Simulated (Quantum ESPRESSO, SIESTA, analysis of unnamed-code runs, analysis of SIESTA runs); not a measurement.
# V_H in MgH2 (P4_2/mnm): how far do the levels depend on the basis, the mesh and the program? (SIESTA and Quantum ESPRESSO), part 5 of 6

Question: at which Fermi levels does V_H in MgH2 (P4_2/mnm) change its charge, and how much of the answer depends on the basis, the mesh and the program? The model is a cell of 72 host atoms with 1 H taken out.

SIESTA and Quantum ESPRESSO ; SIESTA numerical-orbital DFT, PBEsol, DZP basis, PseudoDojo 0.4.1 potentials converted to PSML; charged supercells in a uniform background, point-charge correction with alignment at far sites.

So far. Step 9 (SIESTA, PBEsol, TZP, mesh 300 Ry, energy shift 0.005 …): Against the first level the gap goes from 3.26 to 3.32 eV, and the level that moves most, (0/−1), from 2.72 to 2.78 eV. Step 10 (SIESTA, PBEsol, DZP, mesh 300 Ry, energy shift 0.005 …): Against the first level the gap goes from 3.26 to 3.26 eV, and the level that moves most, (+1/0), from 2.37 to 2.38 eV.

## Step 11: SIESTA, PBEsol, DZP, mesh 180 Ry, energy shift 0.005 Ry, with orbitals at the vacancy, k = ¼

Level of this step: SIESTA numerical-orbital DFT, PBEsol, DZP basis, PseudoDojo 0.4.1 potentials converted to PSML; single point of a defect supercell at fixed charge in a uniform background (SIESTA).

The real-space mesh goes from 300 to 180 Ry on the same structures. Too coarse a mesh makes energies depend on where atoms sit against the grid.

File defect.fdf:

```
SystemName                      Mg24H47
SystemLabel                     defect
NumberOfSpecies                 3
NumberOfAtoms                   72
%block ChemicalSpeciesLabel
  1   12 Mg
  2    1 H
  3   -1 H_ghost
%endblock ChemicalSpeciesLabel
LatticeConstant                 1.0 Ang
%block LatticeVectors
     8.974648000     0.000000000     0.000000000
     0.000000000     8.974648000     0.000000000
     0.000000000     0.000000000     9.254490000
%endblock LatticeVectors
AtomicCoordinatesFormat         Fractional
%block AtomicCoordinatesAndAtomicSpecies
     0.249709069     0.249369112     0.167362545  1
    -0.001197373     0.001057980    -0.000012318  1
     0.346848812     0.346277425     0.000454482  2
[... 6 atom lines left out ...]
     0.403542958     0.098263353     0.499746718  2
[... 15 atom lines left out ...]
     0.000442134     0.500835799     0.331698775  1
[... 21 atom lines left out ...]
     0.748856668     0.251267905     0.831872205  1
[... 13 atom lines left out ...]
     0.846460719     0.849231524     0.333704613  2
[... 5 atom lines left out ...]
     0.847972310     0.847904118     0.666057233  2
[... 2 atom lines left out ...]
     0.600403604     0.905303584     0.834822989  2
     0.402690445     0.597309555     0.500000000  3
%endblock AtomicCoordinatesAndAtomicSpecies
%block kgrid.MonkhorstPack
    1   0   0  0.25
    0   1   0  0.25
    0   0   1  0.25
%endblock kgrid.MonkhorstPack
XC.Functional                   GGA
XC.Authors                      PBEsol
PAO.BasisSize                   DZP
PAO.EnergyShift                 0.005 Ry
Mesh.Cutoff                     180 Ry
NetCharge                       -1.0
OccupationFunction              FD
ElectronicTemperature           0.01 eV
MaxSCFIterations                150
SCF.MustConverge                true
SCF.Mixer.Method                Pulay
SCF.Mixer.Weight                0.2
SCF.Mixer.History               10
SCF.DM.Tolerance                1.0e-4
SCF.H.Tolerance                 1.0e-3 eV
WriteForces                     true
Charge.Mulliken                 end
SaveRho                         true
SaveElectrostaticPotential      true
Charge.Hirshfeld                end
Charge.Voronoi                  end
```

The run is started by

```
OMP_NUM_THREADS=1 siesta defect.fdf > defect.out
```

What it wrote:

```text
Version         : 5.4.2

                           ***********************
                           *  WELCOME TO SIESTA  *
                           ***********************

[...]
reinit: Reading from file defect.fdf

reinit: -----------------------------------------------------------------------
reinit: System Name: Mg24H47
reinit: -----------------------------------------------------------------------
reinit: System Label: defect
reinit: -----------------------------------------------------------------------

initatom: Reading input for the pseudopotentials and atomic orbitals ----------
Species number:   1 Atomic number:   12 Label: Mg
Species number:   2 Atomic number:    1 Label: H
Species number:   3 Atomic number:   -1 Label: H_ghost (floating PAOs)

[... pseudopotential checks and orbital generation ...]

prinput: Basis input

PAO.BasisType split

%block ChemicalSpeciesLabel
    1   12 Mg                      # Species index, atomic number, species label
    2    1 H                       # Species index, atomic number, species label
    3   -1 H_ghost                 # Species index, atomic number, species label
%endblock ChemicalSpeciesLabel

%block PAO.Basis                 # Define Basis set
# WARNING: This information might be incomplete!
Mg                    4                    # Species label, number of l-shells
 n=2   0   1                         # n, l, Nzeta
   2.491
   1.000
 n=3   0   2                         # n, l, Nzeta
   7.764      5.512
   1.000      1.000
 n=2   1   1                         # n, l, Nzeta
   2.793
   1.000
 n=3   1   1                         # n, l, Nzeta
   7.764
   1.000
H                     1                    # Species label, number of l-shells
[...]
(Free)E + p*V (eV/cell)   -39461.2514
Target enthalpy (eV/cell)   -39460.9130
[...]
siesta: Final energy (eV):
siesta:  Band Struct. =  -11664.093628
siesta:       Kinetic =   22708.968292
siesta:       Hartree =   14936.733730
siesta:         Exch. =   -5175.641850
siesta:         Corr. =    -348.922038
siesta:   Exch.-corr. =   -5524.563888
siesta:  Ion-electron =  -57032.625282
siesta:       Ion-ion =  -14549.425820
siesta:         Total =  -39460.912968
siesta:         Fermi =      -3.466990
[...]
siesta: Atomic forces (eV/Ang):
siesta:      1    0.004579    0.001538   -0.106517
siesta:      2    0.023394   -0.014583    0.002285
siesta:      3    0.003901    0.001150   -0.007229
[...]
siesta:     71   -0.005294   -0.006072   -0.004441
siesta:     72    0.007960   -0.007382    0.000171
siesta: ----------------------------------------
siesta:    Tot    0.083139   -0.006753   -0.037152
[...]
siesta: Stress tensor (static) (eV/Ang**3):
siesta:     0.000761   -0.000676   -0.000269
siesta:    -0.000676    0.000780   -0.000261
siesta:    -0.000269   -0.000261   -0.000179
[...]
siesta: Cell volume =        745.396481 Ang**3
[...]
siesta: Pressure (static):
siesta:                Solid            Molecule  Units
siesta:          -0.00000494         -0.00001519  Ry/Bohr**3
siesta:          -0.00045397         -0.00139507  eV/Ang**3
siesta:          -0.72734366         -2.23515072  kBar
[...]
mulliken: Qtot =      288.000

Mulliken Atomic Populations:
Atom #   charge [q] valence [e]  Species
     1     0.747955    9.252045  Mg
     2     0.726187    9.273813  Mg
     3    -0.383002    1.383002  H
     4    -0.384941    1.384941  H
     5    -0.380757    1.380757  H
[...]
7     0.752893    9.247107  Mg
[...]
66     0.747463    9.252537  Mg
    67     0.484301    9.515699  Mg
[...]
70    -0.378825    1.378825  H
    71    -0.379863    1.379863  H
    72     0.835516    0.164484  H_ghost
 Total     0.000000

[...]
Job completed
```

On the kept structures the largest force at this level is 0.12 eV/Å, so they are close to rest here too.

By state, in eV; the first energy still holds the atoms taken out or put in:

| charge | moment (μB) | energy over the host, electrons at the valence top | point-charge term | potential shift at far sites | its spread | correction |
| --- | --- | --- | --- | --- | --- | --- |
| −1 | 0 | 19.425 | 0.213 | 0.063 | 0.061 | 0.150 |
| 0 | 1 | 16.849 | 0.000 | - | - | 0.000 |
| +1 | 0 | 14.277 | 0.213 | -0.009 | 0.091 | 0.204 |

Against the first level the gap goes from 3.26 to 3.26 eV, and the level that moves most, (0/−1), from 2.72 to 2.73 eV.

(Part 5 of 6 ends here.)

[Logs are printed without paths, hosts, clocks, repeated set-up lines and the standing remarks that a program may print on its own settings, such as how far it seeks lower states.]

[Hosts, paths, dates, database ids (printed as entryN), source tags and the programs' standing remarks are cut or masked in the printed files.]

[For some hosts the program warned that the k-mesh of the response run may be too coarse for force constants and the static dielectric constant; such warnings are not shown here.]

[Charge tables in the logs are Mulliken or Hirshfeld populations, whose sizes and signs can differ; where basis functions stand at a vacancy, SIESTA counts their charge against the missing atom's valence.]

[In relaxation paths of CP2K, step 0 can be the structure after the first move, since the trajectory file begins there, and the last row can be the final structure solved once more.]

[This study's Quantum ESPRESSO runs used version 7.5.]
